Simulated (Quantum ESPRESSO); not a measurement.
# V2O3 (Karelianite): exchange couplings by hand from total energies

Can a spin model with one coupling foretell the energy of a further order of V2O3 (Karelianite)?

Method: LDA with U = 3.2 eV on V d (ortho-atomic projectors); plane waves with GBRV 1.5 LDA potentials, no spin-orbit coupling, in Quantum ESPRESSO 7.5.

### Step 1. The starting structure

The structure is trigonal, space group R-3c (No. 167). Conventional cell: a = 4.952 Å, b = 4.952 Å, c = 14.002 Å, α = 90.00°, β = 90.00°, γ = 120.00°. Nearest to V lie 6 O at 1.96 to 2.06 Å. Nearest to O lie 4 V at 1.96 to 2.06 Å. Farther neighbours and most contacts between anions are not listed.

The cell comes from the Crystallography Open Database.

### Step 2. The parallel order

All energies count from this run.

pw.in reads:

```
&CONTROL
  calculation = 'scf'
  prefix = 'pwscf'
  outdir = './tmp'
  pseudo_dir = './pseudo'
  disk_io = 'nowf'
/
&SYSTEM
  ibrav = 0
  nat = 10
  ntyp = 2
  ecutwfc = 40
  ecutrho = 280
  nbnd = 62
  occupations = 'smearing'
  smearing = 'fd'
  degauss = 0.00367493
  nspin = 2
  starting_magnetization(1) = 0.1538
  starting_magnetization(2) = 0
/
&ELECTRONS
  conv_thr = 2d-08
  electron_maxstep = 150
  mixing_beta = 0.3
/
ATOMIC_SPECIES
V      50.9415 v_lda_v1.4.uspp.F.UPF
O      15.9990 o_lda_v1.2.uspp.F.UPF
CELL_PARAMETERS angstrom
   2.4760000000    1.4295192665    4.6673333333
  -2.4760000000    1.4295192665    4.6673333333
   0.0000000000   -2.8590385330    4.6673333333
ATOMIC_POSITIONS crystal
V       0.3463000000    0.3463000000    0.3463000000
V       0.1537000000    0.1537000000    0.1537000000
V       0.6537000000    0.6537000000    0.6537000000
V       0.8463000000    0.8463000000    0.8463000000
O       0.5650000000    0.9350000000    0.2500000000
O       0.2500000000    0.5650000000    0.9350000000
O       0.9350000000    0.2500000000    0.5650000000
O       0.4350000000    0.0650000000    0.7500000000
O       0.7500000000    0.4350000000    0.0650000000
O       0.0650000000    0.7500000000    0.4350000000
K_POINTS automatic
6 6 6 0 0 0
HUBBARD {ortho-atomic}
U V-3d 3.2000
```

Run with:

```sh
$ OMP_NUM_THREADS=1 mpirun -n 4 pw.x -nk 4 -in pw.in > pw.out
```

Output:

```text
Program PWSCF v.7.5 starts
     [... lines left out ...]
     number of atoms/cell      =           10
     [... lines left out ...]
     number of electrons       =        88.00
     number of Kohn-Sham states=           62
     kinetic-energy cutoff     =      40.0000  Ry
     charge density cutoff     =     280.0000  Ry
     scf convergence threshold =      2.0E-08
     [... lines left out ...]
     12 Sym. Ops., with inversion, found ( 6 have fractional translation)
     [... lines left out ...]
     number of k points=    32  Fermi-Dirac smearing, width (Ry)=  0.0037
     [... lines left out ...]
     iteration # 13     ecut=    40.00 Ry     beta= 0.30
     [... lines left out ...]
     Magnetic moment per site  (integrated on atomic sphere of radius R)
     atom   1 (R=0.148)  charge=  9.7290  magn=  1.5445
     atom   2 (R=0.148)  charge=  9.7290  magn=  1.5445
     atom   3 (R=0.148)  charge=  9.7290  magn=  1.5445
     atom   4 (R=0.148)  charge=  9.7290  magn=  1.5445
     atom   5 (R=0.148)  charge=  5.4576  magn= -0.0306
     atom   6 (R=0.148)  charge=  5.4576  magn= -0.0306
     atom   7 (R=0.148)  charge=  5.4576  magn= -0.0306
     atom   8 (R=0.148)  charge=  5.4576  magn= -0.0306
     atom   9 (R=0.148)  charge=  5.4576  magn= -0.0306
     atom  10 (R=0.148)  charge=  5.4576  magn= -0.0306
     [... lines left out ...]
     Tr[ns(  1)] (up, down, total) =   2.70225  0.66412  3.36637
     [... lines left out ...]
     Tr[ns(  2)] (up, down, total) =   2.70225  0.66412  3.36637
     [... lines left out ...]
     Tr[ns(  3)] (up, down, total) =   2.70225  0.66412  3.36637
     [... lines left out ...]
     Tr[ns(  4)] (up, down, total) =   2.70225  0.66412  3.36637
     [... lines left out ...]
     the Fermi energy is    12.4934 ev
!    total energy              =    -774.14324532 Ry
     estimated scf accuracy    <       0.00000001 Ry
     smearing contrib. (-TS)   =      -0.00055142 Ry
     [... lines left out ...]
     total magnetization       =     8.00 Bohr mag/cell
     absolute magnetization    =     8.48 Bohr mag/cell
     convergence has been achieved in  13 iterations
   JOB DONE.
```

Run time: 79 s. Hardware: 4 MPI ranks of Intel Xeon Platinum 8488C (Sapphire Rapids), shared host; peak memory 0.76 GiB.

Spin moment in the atom's sphere by atom:

```csv
atom,spin moment in the atom's sphere (μB)
V1,1.54
V2,1.54
V3,1.54
V4,1.54
O5,-0.03
O6,-0.03
O7,-0.03
O8,-0.03
O9,-0.03
O10,-0.03
```

Numbers from this step:

```yaml
smearing_term_ts: 0.007502 eV
magnetization: 8 μB
absolute_magnetization: 8.48 μB
final_state: ferromagnetic
```

### Step 3. The orders used for the fit

The other orders were run with the same settings, on meshes that hold the same points. Free energies are divided by the number of V atoms; q is in fractions of the reciprocal vectors of the first run's cell.

```csv
order,atoms,mesh,free energy (eV),eV per V,largest moment (μB)
F ++++,10,6×6×6,-10532.7554,-2633.1889,1.54
AF +-+-,10,6×6×6,-10532.5873,-2633.1468,1.43
```

### Step 4. Counting neighbours

With E = −Σ J e_i·e_j over ordered pairs of unit vectors, turning a neighbour from parallel to opposed costs 2J a V atom. So an order lies 2 Σ n J over the parallel one, n being the opposed neighbours in each shell.

```csv
shell,distance (Å),neighbours,opposed in AF +-+-,opposed in AF +--+
J1,2.70,1,1,1
J2,2.88,3,0,3
```

Only J1 is kept, as an effective coupling that takes up all reversed shells.

### Step 5. Solving

```
2 × 1 × J1 = +42.0 meV    (AF +-+-)
J1 = +21.00 meV
```

### Step 6. The test

The couplings now give the orders that were left out:

```
2 × 1 × (+21.00) = +42.0 meV    (AF +--+)
```

The runs themselves:

```csv
order,atoms,mesh,free energy (eV),eV per V,largest moment (μB),over the parallel order (meV),foretold (meV)
AF +--+,10,6×6×6,-10532.7254,-2633.1813,1.45,+7.5,+42.0
```

### Step 7. One more shell

One way to take up the miss is the next shell. Both differences then fix both couplings, and no order is left for a test.

```
2 × 1 × J1 = +42.0 meV    (AF +-+-)
2 × 1 × J1 + 2 × 3 × J2 = +7.5 meV    (AF +--+)
J1 = +21.00 meV
J2 = -5.75 meV
```

### Step 8. Results

```json
{
  "effective J1 (V–V at 2.70 Å)": "21 meV",
  "largest miss on the orders left out": "34 meV",
  "J1 with two shells": "21 meV",
  "J2 with two shells": "-5.75 meV"
}
```

What this shows: The model misses the order left out by 34 meV, 82 % of the largest energy difference, so it fails: these couplings alone don't describe the crystal. With the next shell added the couplings are J1 = +21.00 and J2 = -5.75 meV, untested. The largest moment changes by 7.1 % between the orders. Shells that were dropped are folded into the couplings or show in the miss.

[Logs and program files are shortened in this print: banners, set-up blocks, solver, clock and traceback lines can be left out without a mark of their own.]

[Logs are printed without paths, hosts, clocks, repeated set-up lines and the standing remarks that a program may print on its own settings, such as how far it seeks lower states.]

[Hosts, paths, dates, database ids (printed as entryN), source tags and the programs' standing remarks are cut or masked in the printed files.]

[Where a cell is said to come from a database of computed structures, the database is the Materials Project.]
